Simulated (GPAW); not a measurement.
# CuCl (Nantokite): dielectric function, part 2 of 2

Wanted: the dielectric function of CuCl (Nantokite), with cost.

GPAW 26.7.0; PBE and many-body steps on it, plane waves.

So far. Step 4 (ALDA response): The static value is 5.52. Step 5 (RPA response, local-field cutoff (10×10×10 mesh, 52 …): The static value is 5.79.

The database entry behind the starting cell differs from later determinations by our own check (0.1 to 0.3 % short, probably kX units), so it need not match the best structure at ambient conditions.

**6. RPA response, fewer bands (10×10×10 mesh, 11 bands, screening to 50 eV, broadening 0.2 eV)**

Level of this step: linear response, RPA, on PBE, plane waves, PAW (GPAW).

Contents of run.py:

```python
import json
import numpy as np
from gpaw.mpi import world
from gpaw.response.df import DielectricFunction

df = DielectricFunction('full.gpw',
    ecut=50,
    nbands=11,
    eta=0.2,
    frequencies={'type': 'nonlinear', 'domega0': 0.05, 'omega2': 10.0},
    intraband=False,
    txt='df.txt')
res = {'optical': {}, 'eels': []}
for d in 'x':
    y0, y = df.get_dielectric_function(direction=d, xc='RPA', filename=None)
    res['optical'][d] = [y0.real, y0.imag, y.real, y.imag]
res['w'] = df.get_frequencies()
for q_c in []:
    res['eels'].append(df.get_eels_spectrum(q_c=q_c, xc='RPA', filename=None))

if world.rank == 0:
    with open('result.json', 'w') as f:
        json.dump(res, f, default=lambda x: x.tolist())
```

On the command line:

```sh
> mpirun -n 4 gpaw python run.py
```

Numbers of over 12 decimals in the logs are rounded to 6 here.

Log:

```text
Using integrator: PointIntegrator
NonLinearFrequencyDescriptor(from 0.000 to 24.058 eV, 242 points)
Nonperiodic BCs:  [False False False]
Using integrator: PointIntegrator
NonLinearFrequencyDescriptor(from 0.000 to 24.058 eV, 242 points)
Nonperiodic BCs:  [False False False]

Calculating chi0 body with:
    Ground state adapter containing:
    Number of spins: 1
    Number of kpoints: 1000
    Number of irreducible kpoints: 47
    Number of completely occupied states: 9
    Number of partially occupied states: 9
    Occupied states memory: 1.8984375 M / cpu

[...]
Ground state adapter containing:
    Number of spins: 1
    Number of kpoints: 1000
    Number of irreducible kpoints: 47
    Number of completely occupied states: 9
    Number of partially occupied states: 9
    Occupied states memory: 1.8984375 M / cpu

    Linear response parametrization:
    Number of frequency points: 242
    Planewave cutoff: 50.0
    Number of bands: 11
    Number of planewaves: 27
    Broadening (eta): 0.2
Integrating chi0 head and wings.

Symmetries of q_c:
    Direct symmetries (Uq -> q): 24
    Indirect symmetries (TUq -> q): 24
In total 48 allowed symmetries.

  [... matrices ...]
47 groups of equivalent kpoints. 95.3% reduction.

Integral kind: spectral function wings
```

Run time: 4.3 s. Hardware: 4 MPI ranks of Arm Neoverse V1, shared host; peak memory 1 GiB.

Numbers from this step:

```
ε at zero frequency           : 4.591
the same without local fields : 4.661
```

**7. RPA response, scissors (10×10×10 mesh, 52 bands, screening to 50 eV, broadening 0.2 eV)**

Edit run.py of step 6 so:

```diff
@@ -7,3 +7,3 @@
     ecut=50,
-    nbands=11,
+    nbands=52,
     eta=0.2,
@@ -11,2 +11,3 @@
     intraband=False,
+    eshift=1.5,
     txt='df.txt')
```

On the command line:

```sh
> mpirun -n 4 gpaw python run.py
```

Log:

```text
Using integrator: PointIntegrator
NonLinearFrequencyDescriptor(from 0.000 to 73.944 eV, 365 points)
Nonperiodic BCs:  [False False False]
Using integrator: PointIntegrator
NonLinearFrequencyDescriptor(from 0.000 to 73.944 eV, 365 points)
Nonperiodic BCs:  [False False False]

Calculating chi0 body with:
    Ground state adapter containing:
    Number of spins: 1
    Number of kpoints: 1000
    Number of irreducible kpoints: 47
    Number of completely occupied states: 9
    Number of partially occupied states: 9
    Occupied states memory: 1.8984375 M / cpu

[...]
Ground state adapter containing:
    Number of spins: 1
    Number of kpoints: 1000
    Number of irreducible kpoints: 47
    Number of completely occupied states: 9
    Number of partially occupied states: 9
    Occupied states memory: 1.8984375 M / cpu

    Linear response parametrization:
    Number of frequency points: 365
    Planewave cutoff: 50.0
    Number of bands: 52
    Number of planewaves: 27
    Broadening (eta): 0.2
Integrating chi0 head and wings.

Symmetries of q_c:
    Direct symmetries (Uq -> q): 24
    Indirect symmetries (TUq -> q): 24
In total 48 allowed symmetries.

  [... matrices ...]
47 groups of equivalent kpoints. 95.3% reduction.

Integral kind: spectral function wings
```

Wall time 7.1 s (4 MPI ranks); peak memory 1 GiB.

This step gave:

| Property | Result |
| --- | --- |
| ε at zero frequency | 4.078 |
| the same without local fields | 4.409 |

The static value is 4.08.

**8. RPA response, q off the mesh (10×10×10 mesh, 52 bands, screening to 30 eV, broadening 0.2 eV)**

Edit run.py of step 7 so:

```diff
@@ -6,3 +6,3 @@
 df = DielectricFunction('full.gpw',
-    ecut=50,
+    ecut=30,
     nbands=52,
@@ -11,3 +11,2 @@
     intraband=False,
-    eshift=1.5,
     txt='df.txt')
@@ -18,3 +17,3 @@
 res['w'] = df.get_frequencies()
-for q_c in []:
+for q_c in [[0.137, 0, 0]]:
     res['eels'].append(df.get_eels_spectrum(q_c=q_c, xc='RPA', filename=None))
```

On the command line:

```sh
> mpirun -n 4 gpaw python run.py
```

Log:

```text
Using integrator: PointIntegrator
NonLinearFrequencyDescriptor(from 0.000 to 73.944 eV, 365 points)
Nonperiodic BCs:  [False False False]
Using integrator: PointIntegrator
NonLinearFrequencyDescriptor(from 0.000 to 73.944 eV, 365 points)
Nonperiodic BCs:  [False False False]

Calculating chi0 body with:
    Ground state adapter containing:
    Number of spins: 1
    Number of kpoints: 1000
    Number of irreducible kpoints: 47
    Number of completely occupied states: 9
    Number of partially occupied states: 9
    Occupied states memory: 1.8984375 M / cpu

[...]
Number of frequency points: 365
    Planewave cutoff: 30.0
    Number of bands: 52
    Number of planewaves: 15
    Broadening (eta): 0.2
    comm.size: 4
    kncomm.size: 4
    blockcomm.size: 1

    Memory estimate of potentially large arrays:
        chi0_wGG: 1.253128 M / cpu
Integrating chi0 body.

Symmetries of q_c:
    Direct symmetries (Uq -> q): 6
    Indirect symmetries (TUq -> q): 0
In total 6 allowed symmetries.

  [... matrices ...]
220 groups of equivalent kpoints. 78.0% reduction.

Integral kind: spectral function

--- the script ended with ---
ValueError: Requested k-point is not on the grid. Please check that your q-points of interest are commensurate with the k-point grid.
```

Run time: 17 s. Hardware: 4 MPI ranks; peak memory 1 GiB.

The run stopped with an error after 17 s.

The program's words: ValueError: Requested k-point is not on the grid. Please check that your q-points of interest are commensurate with the k-point grid.

The fault put into this input: q off the mesh.

**9. The runs together**

Times are wall times on 4 MPI ranks of Arm Neoverse V1, shared host, good to a factor of about two.

| run | ε(0) | without local fields | time |
| --- | --- | --- | --- |
| RPA response | 5.41 | 5.79 | 35 s |
| ALDA response | 5.52 | 5.79 | 11 s |
| RPA response, local-field cutoff (10×10×10 mesh, 52 bands, screening to 5 eV, broadening 0.2 eV) | 5.79 | 5.79 | 9.9 s |
| RPA response, fewer bands (10×10×10 mesh, 11 bands, screening to 50 eV, broadening 0.2 eV) | 4.59 | 4.66 | 4.3 s |
| RPA response, scissors (10×10×10 mesh, 52 bands, screening to 50 eV, broadening 0.2 eV) | 4.08 | 4.41 | 7.1 s |

**10. Results**

| Quantity | Value |
| --- | --- |
| RPA response | ε(0) 5.41 |
| ALDA response | ε(0) 5.52 |
| RPA response, local-field cutoff (10×10×10 mesh, 52 bands, screening to 5 eV, broadening 0.2 eV) | ε(0) 5.79 |
| RPA response, fewer bands (10×10×10 mesh, 11 bands, screening to 50 eV, broadening 0.2 eV) | ε(0) 4.59 |
| RPA response, scissors (10×10×10 mesh, 52 bands, screening to 50 eV, broadening 0.2 eV) | ε(0) 4.08 |

In words: In the optical limit the electronic ε(0) is 5.41, against 5.79 without local fields. ALDA response: ε(0) = 5.52. RPA response, local-field cutoff (10×10×10 mesh, 52 bands, screening to 5 eV, broadening 0.2 eV): ε(0) = 5.79. RPA response, fewer bands (10×10×10 mesh, 11 bands, screening to 50 eV, broadening 0.2 eV): ε(0) = 4.59. RPA response, scissors (10×10×10 mesh, 52 bands, screening to 50 eV, broadening 0.2 eV): ε(0) = 4.08. ε(0) converges slowly with a Γ-centred mesh, and this one is not shown settled. Unless a shift is named, the levels are those of the density functional, and only a kernel with a long-range part can bind an exciton.

[Paths, hosts, dates, memory and timing lines, banners, echoed tables and standing remarks are left out of the program output.]

[Logs are printed without paths, hosts, clocks, repeated set-up lines and the standing remarks that a program may print on its own settings, such as how far it seeks lower states.]

[Runs of the session that timed out or met a known fault of the program may be left out.]

[Hosts, paths, dates, database ids (printed as entryN), source tags and the programs' standing remarks are cut or masked in the printed files.]
